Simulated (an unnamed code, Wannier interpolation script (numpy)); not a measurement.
# Strain and the Hall conductivities of FeNi, part 2 of 2

Aim: follow the Hall conductivities of FeNi as the cell is strained.

unnamed code; PBE, plane waves, spinors with spin–orbit coupling; Wannier interpolation.

So far. Step 5 (The state with spin–orbit coupling, the unnamed code): The run ends ferromagnetic, in the typed pattern. Step 6 (The Wannier set): The run wrote the overlaps, projections and energies for the next step.

### Step 7. Berry-phase sums

Level of this step: Wannier interpolation of PBE plane-wave DFT on spinors with spin-orbit coupling, norm-conserving fully relativistic potentials; rigid bands, intrinsic parts; majority spin along the axis (Wannier interpolation script (numpy)).

The script again builds its own model from the overlaps and sums it.

File berry.in:

```
seed = w
model = projections
fermi_energy = 18.65152
temperature = 300
threads = 2
electrons = 18
moments = -0.000 -0.000 2.621  0.000 0.000 0.726
meshes = 12 12 8  30 30 20  42 42 28
reduce_mesh = true
outer_window = 9.46 65.84
frozen_window = 9.46 21.65
subspace_iterations = 15
spread_steps = 150
start = atomic
broadening = 0.2
plane = -0.5 -0.5 -0.0  1 0 0  0 1 0
plane_points = 61
node_window = 0.2
node_mesh = 14
tight_binding_limit = true
bands_file = bands.tsv
path = 0 0 0  -0.5 0.5 0  -0.38150961 0.61849039 0  0.38150961 0.38150961 0  0 0 0  0 0 0.5
check_window = 1.5
```

Started as:

```
$ python berry.py berry.in
```

Numbers of over 12 decimals in the logs are rounded to 6 here.

The log of the run:

```text
Wannier interpolation of Berry-phase quantities

 bands 86, functions 36, k-points 144 (6 6 4), neighbours 8
 states in the outer window: 56 to 69; frozen: 20 to 24
 subspace: Omega_I = 20.0376 A^2 after 15 iterations; least singular value of the projections 6.90e-02; spread descent 46 steps; share on the trial orbitals 0.9907
 total spread 32.5569 A^2
   n      centre (A)                     spread (A^2)
   1    0.0000    0.0000    0.0000     1.3404
   2    0.0000    0.0000    0.0000     1.3652
   3    0.0000    0.0000    0.0000     1.5472
   4    0.0000    0.0000    0.0000     1.6023
   5    0.0000    0.0000    0.0000     1.5366
   6    0.0000    0.0000    0.0000     1.5978
[...]
sums are averaged over 8 operations of the point group (4 with time reversal)
 Fermi level of the model for 18 electrons at 300 K: 18.6216 eV (-30 meV from the typed one)

 bands on the path within 1.5 eV of the Fermi level: miss against the run's own, r.m.s. 5.9 meV, largest 65 meV (1409 levels)
 model ready after 22 s

 anomalous Hall conductivity at the Fermi level (S/cm)
   mesh            T = 0: yz          zx          xy    |  T: yz          zx          xy       seconds   points summed
   12   12    8          0.0         0.0      -235.9  |         0.0         0.0      -260.9       1.9      1152
   30   30   20          0.0         0.0      -627.5  |         0.0         0.0      -434.9       5.9      3888
   42   42   28          0.0         0.0      -359.4  |         0.0         0.0      -443.2      13.3      9216
 mesh 12 12 8: spin Hall z:xy x:yz y:zx      34.7     901.5     241.5; orbital     854.1    2435.2    1421.0; Nernst   0.000   0.000   0.314
 mesh 30 30 20: spin Hall z:xy x:yz y:zx     -71.8     353.3     397.5; orbital     819.8    2561.9    1422.0; Nernst   0.000   0.000   0.625
 mesh 42 42 28: spin Hall z:xy x:yz y:zx       7.8     710.2     389.4; orbital     702.5    1688.3    1433.4; Nernst   0.000   0.000   1.084
 without the off-diagonal position elements, mesh 30 30 20, at T:         0.0         0.0      -430.5
 largest part removed by the averaging on the shifted mesh 12 12 8 (noise of model and mesh): ahc 13, shc 151, ohc 330

 at the Fermi level, T = 300 K: states below 18.002, density of states 1.783 /eV a cell
 anomalous Nernst conductivity yz zx xy (A/(m K)):     0.000     0.000     1.084
 plasma energies xx yy zz (eV):    6.632    6.745    6.005
 spin moment of the model (muB):    0.000    0.000    3.379
 orbital moment about the atoms (muB):   0.0000   0.0000   0.1053
 spin Hall conductivity ((hbar/e) S/cm); rows current, columns field
   x         0.0        0.0        0.0
             0.0        0.0      710.2
             0.0      -58.5        0.0
   y         0.0        0.0     -593.8
             0.0        0.0        0.0
           389.4        0.0        0.0
   z         0.0        7.8        0.0
           -29.8        0.0        0.0
             0.0        0.0        0.0
 orbital (atom-centred) Hall conductivity ((hbar/e) S/cm); rows current, columns field
   x         0.0        0.0        0.0
             0.0        0.0     1688.3
             0.0    -1452.3        0.0
   y         0.0        0.0    -1239.0
             0.0        0.0        0.0
          1433.4        0.0        0.0
   z         0.0      702.5        0.0
          -819.0        0.0        0.0
             0.0        0.0        0.0
[...]
curvature map on 61 x 61 points: largest |Omega| x y z (A^2)        0.0        0.0       24.6

 touching points of neighbouring bands within 0.2 eV: 31 found (17 s; the search isn't exhaustive)
    k (fractional)              lower band  E-EF (eV)  Chern number
  -0.4205   0.0859   0.0000       18      -0.140 line or unresolved
   0.0859  -0.4205   0.0000       18      -0.140 line or unresolved
  -0.4894   0.0144   0.5000       19      -0.082 line or unresolved
   0.0144  -0.4894   0.5000       19      -0.082 line or unresolved
   0.4356  -0.1275   0.0000       18       0.059 line or unresolved
  -0.1275   0.4356   0.0000       18       0.059 line or unresolved
   0.4524  -0.0374  -0.5000       18      -0.168 line or unresolved
  -0.0374   0.4524   0.5000       18      -0.168 line or unresolved
   0.0245  -0.4776   0.4973       17      -0.152 line or unresolved
  -0.4776   0.0245   0.4973       17      -0.152 line or unresolved
  -0.4203   0.1514  -0.5000       17      -0.186 line or unresolved
   0.1514  -0.4203  -0.5000       17      -0.186 line or unresolved
   0.3542  -0.4533   0.0000       16       0.020 line or unresolved
  -0.4533   0.3542   0.0000       16       0.020 line or unresolved
  -0.2973  -0.3157   0.0000       16      -0.140 line or unresolved
  -0.0219   0.4672  -0.4949       18      -0.193       -1
   0.4672  -0.0219  -0.4949       18      -0.193       -1
   0.4314  -0.1161   0.0000       18       0.003 line or unresolved
  -0.1161   0.4314   0.0000       18       0.003 line or unresolved
  -0.1573   0.0233   0.0000       19       0.085 line or unresolved
   0.0233  -0.1573   0.0000       19       0.085 line or unresolved
  -0.1320  -0.2357   0.5000       19       0.150 line or unresolved
  -0.2357  -0.1320   0.5000       19       0.150 line or unresolved
  -0.4890  -0.1893   0.5000       17       0.148 line or unresolved
  -0.1893  -0.4890   0.5000       17       0.148 line or unresolved
   0.2823   0.2991   0.0000       18       0.048 line or unresolved
  -0.0783  -0.0574   0.0000       19       0.014 line or unresolved
   0.1994  -0.1994  -0.1343       18       0.049 line or unresolved
  -0.1994   0.1994  -0.1343       18       0.049 line or unresolved
   0.1500   0.4579   0.5000       17       0.145 line or unresolved
   0.4579   0.1500   0.5000       17       0.145 line or unresolved

 done after 71 s
```

Run time: 72 s. Hardware: 2 threads of Arm Neoverse V1, shared host; peak memory 0.69 GiB; 99 s of CPU time.

Counting electrons on the dense mesh moves the Fermi energy by -30 meV from the typed one; the mesh and smearing of the self-consistent run and the miss of the model all enter. All sums of the script use the moved value.

The model follows the run's bands within 1.5 eV of the Fermi energy to 5.9 meV r.m.s. and 65 meV at worst, inside the 50 and 400 meV that were set as limits.

On the meshes from coarse to fine the Hall conductivity along the spin axis at 300 K reads -261, -435 and -443 S/cm. The last step changes it by about 2 %.

On the meshes from coarse to fine the spin Hall component z:xy at 300 K reads 35, -72 and 8 (hbar/e) S/cm. The value is small, and the last step changes it by about 80.

### Step 8. The other members

The remaining members follow the same steps, on meshes that follow the cell. Their meshes and the values on the three meshes of the zone sum are listed; a run whose values don't stand shows the reason.

| run | SCF mesh | Wannier mesh | finest sum | net moment (μB) | Hall value where the run is magnetic, else spin Hall, on the three meshes |
| --- | --- | --- | --- | --- | --- |
| axial strain +0.040 | 9×9×5 | 6×6×4 | 42×42×28 | 3.25 | -665, -796, -691 |
| volume strain -0.060 | 9×9×6 | 6×6×4 | 42×42×28 | 3.21 | -757, -819, -850 |
| axial strain +0.020 | 9×9×5 | 6×6×4 | 42×42×28 | 3.26 | -499, -984, -579 |

### Step 9. Side by side

| run | Hall conductivity along the spin axis (S/cm) | spin Hall conductivity ((hbar/e) S/cm) | miss along the path near the Fermi energy, r.m.s. (eV) | core-minutes |
| --- | --- | --- | --- | --- |
| unstrained | -675 | -8 | 0.00545 | 12 |
| axial strain -0.040 | -443 | 8 | 0.00585 | 14 |
| axial strain +0.040 | -691 | -21 | 0.00881 | 12 |
| volume strain -0.060 | -850 | 12 | 0.00967 | 10 |
| axial strain +0.020 | -579 | -9 | 0.00679 | 18 |

The runs together. Table of anomalous Hall conductivity by shift of the Fermi energy, zero at the neutral filling:

| shift of the Fermi energy (eV) | unstrained (S/cm) | axial strain -0.040 (S/cm) | axial strain +0.040 (S/cm) | volume strain -0.060 (S/cm) | axial strain +0.020 (S/cm) |
| --- | --- | --- | --- | --- | --- |
| -1.50 | -878 | -521 | -408 | -1124 | -776 |
| -1.40 | -565 | -1357 | -799 | -865 | -725 |
| -1.25 | -1758 | -1501 | -819 | -1548 | -1265 |
| -1.15 | -1246 | -510 | -528 | -1013 | -903 |
| -1.00 | -1112 | -947 | -343 | -623 | -537 |
| -0.90 | -838 | -1252 | -677 | -766 | -678 |
| -0.80 | -946 | -1083 | -880 | -854 | -710 |
| -0.65 | -1298 | -347 | -1046 | -539 | -1201 |
| -0.55 | -626 | -360 | -1278 | -597 | -1149 |
| -0.40 | -600 | -635 | -520 | -765 | -472 |
| -0.30 | -690 | -531 | -468 | -865 | -644 |
| -0.20 | -562 | -465 | -649 | -703 | -582 |
| -0.05 | -882 | -404 | -576 | -666 | -574 |
| 0.00 | -675 | -443 | -691 | -850 | -579 |
| 0.05 | -710 | -563 | -820 | -1028 | -703 |
| 0.20 | -534 | -423 | -634 | -460 | -521 |
| 0.30 | -371 | -280 | -566 | -386 | -421 |
| 0.40 | -243 | -174 | -477 | -255 | -274 |
| 0.55 | -88.9 | -131 | -10 | -124 | 131 |
| 0.65 | 8.9 | 36.1 | -271 | 82.3 | 324 |
| 0.80 | 83.7 | 306 | -170 | 21.1 | -117 |
| 0.90 | -132 | -68.9 | -17.3 | -0.1 | -113 |
| 1.00 | 132 | -102 | -5.3 | 1.6 | 51.9 |
| 1.15 | -137 | -164 | 181 | -24.1 | -90.5 |
| 1.25 | -392 | -202 | -384 | -102 | -543 |
| 1.40 | -91.1 | 178 | -116 | -328 | -131 |
| 1.50 | 59.3 | 176 | -146 | -65.5 | -47.4 |

### Step 10. Outcome

```
Hall conductivity along the spin axis, unstrained           : -675 S/cm, in doubt
Hall conductivity along the spin axis, axial strain -0.040  : -443 S/cm
Hall conductivity along the spin axis, axial strain +0.040  : -691 S/cm, in doubt
Hall conductivity along the spin axis, volume strain -0.060 : -850 S/cm
Hall conductivity along the spin axis, axial strain +0.020  : -579 S/cm, in doubt
```

In words: The Hall conductivity along the spin axis spans -850 to -443, but some of these values are in doubt, so no trend is shown. Atoms moved with the cell and were not relaxed. In doubt for unstrained: the Hall value (not converged in the mesh) and the spin Hall value (not converged in the mesh; on the coarsest mesh the averaging over the point group removed a part that isn't small against it). In doubt for axial strain -0.040: the spin Hall value (not converged in the mesh; on the coarsest mesh the averaging over the point group removed a part that isn't small against it). In doubt for axial strain +0.040: the Hall value (not converged in the mesh) and the spin Hall value (not converged in the mesh; on the coarsest mesh the averaging over the point group removed a part that isn't small against it). In doubt for volume strain -0.060: the spin Hall value (not converged in the mesh; on the coarsest mesh the averaging over the point group removed a part that isn't small against it). In doubt for axial strain +0.020: the Hall value (not converged in the mesh) and the spin Hall value (not converged in the mesh; on the coarsest mesh the averaging over the point group removed a part that isn't small against it). The net moments of the self-consistent runs, an atom, are 1.63 μB (unstrained), 1.67 μB (axial strain -0.040), 1.63 μB (axial strain +0.040), 1.60 μB (volume strain -0.060) and 1.63 μB (axial strain +0.020). The last mesh step of the sums reaches 406 S/cm, and differences under that aren't resolved. Some of the Wannier steps also ran the program's own minimisation, which adds to their cost and isn't used in the sums. Axial strain changes the main axis by the stated share at fixed volume. Only the intrinsic part is computed; wherever there are carriers, scattering adds side-jump and skew parts of either sign. The typed magnetic state was kept; it was not shown to be the lowest, and a real sample may order otherwise. The cell comes from a database of computed structures and need not be a phase that has been made.

[Logs and program files are shortened in this print: banners, set-up blocks, solver, clock and traceback lines can be left out without a mark of their own.]

[Logs are printed without paths, hosts, clocks, repeated set-up lines and the standing remarks that a program may print on its own settings, such as how far it seeks lower states.]

[Hosts, paths, dates, database ids (printed as entryN), source tags and the programs' standing remarks are cut or masked in the printed files.]

[Where a cell is said to come from a database of computed structures, the database is the Materials Project.]

[Lattice constants of own cells that a recipe calls measured were typed without a cited source.]
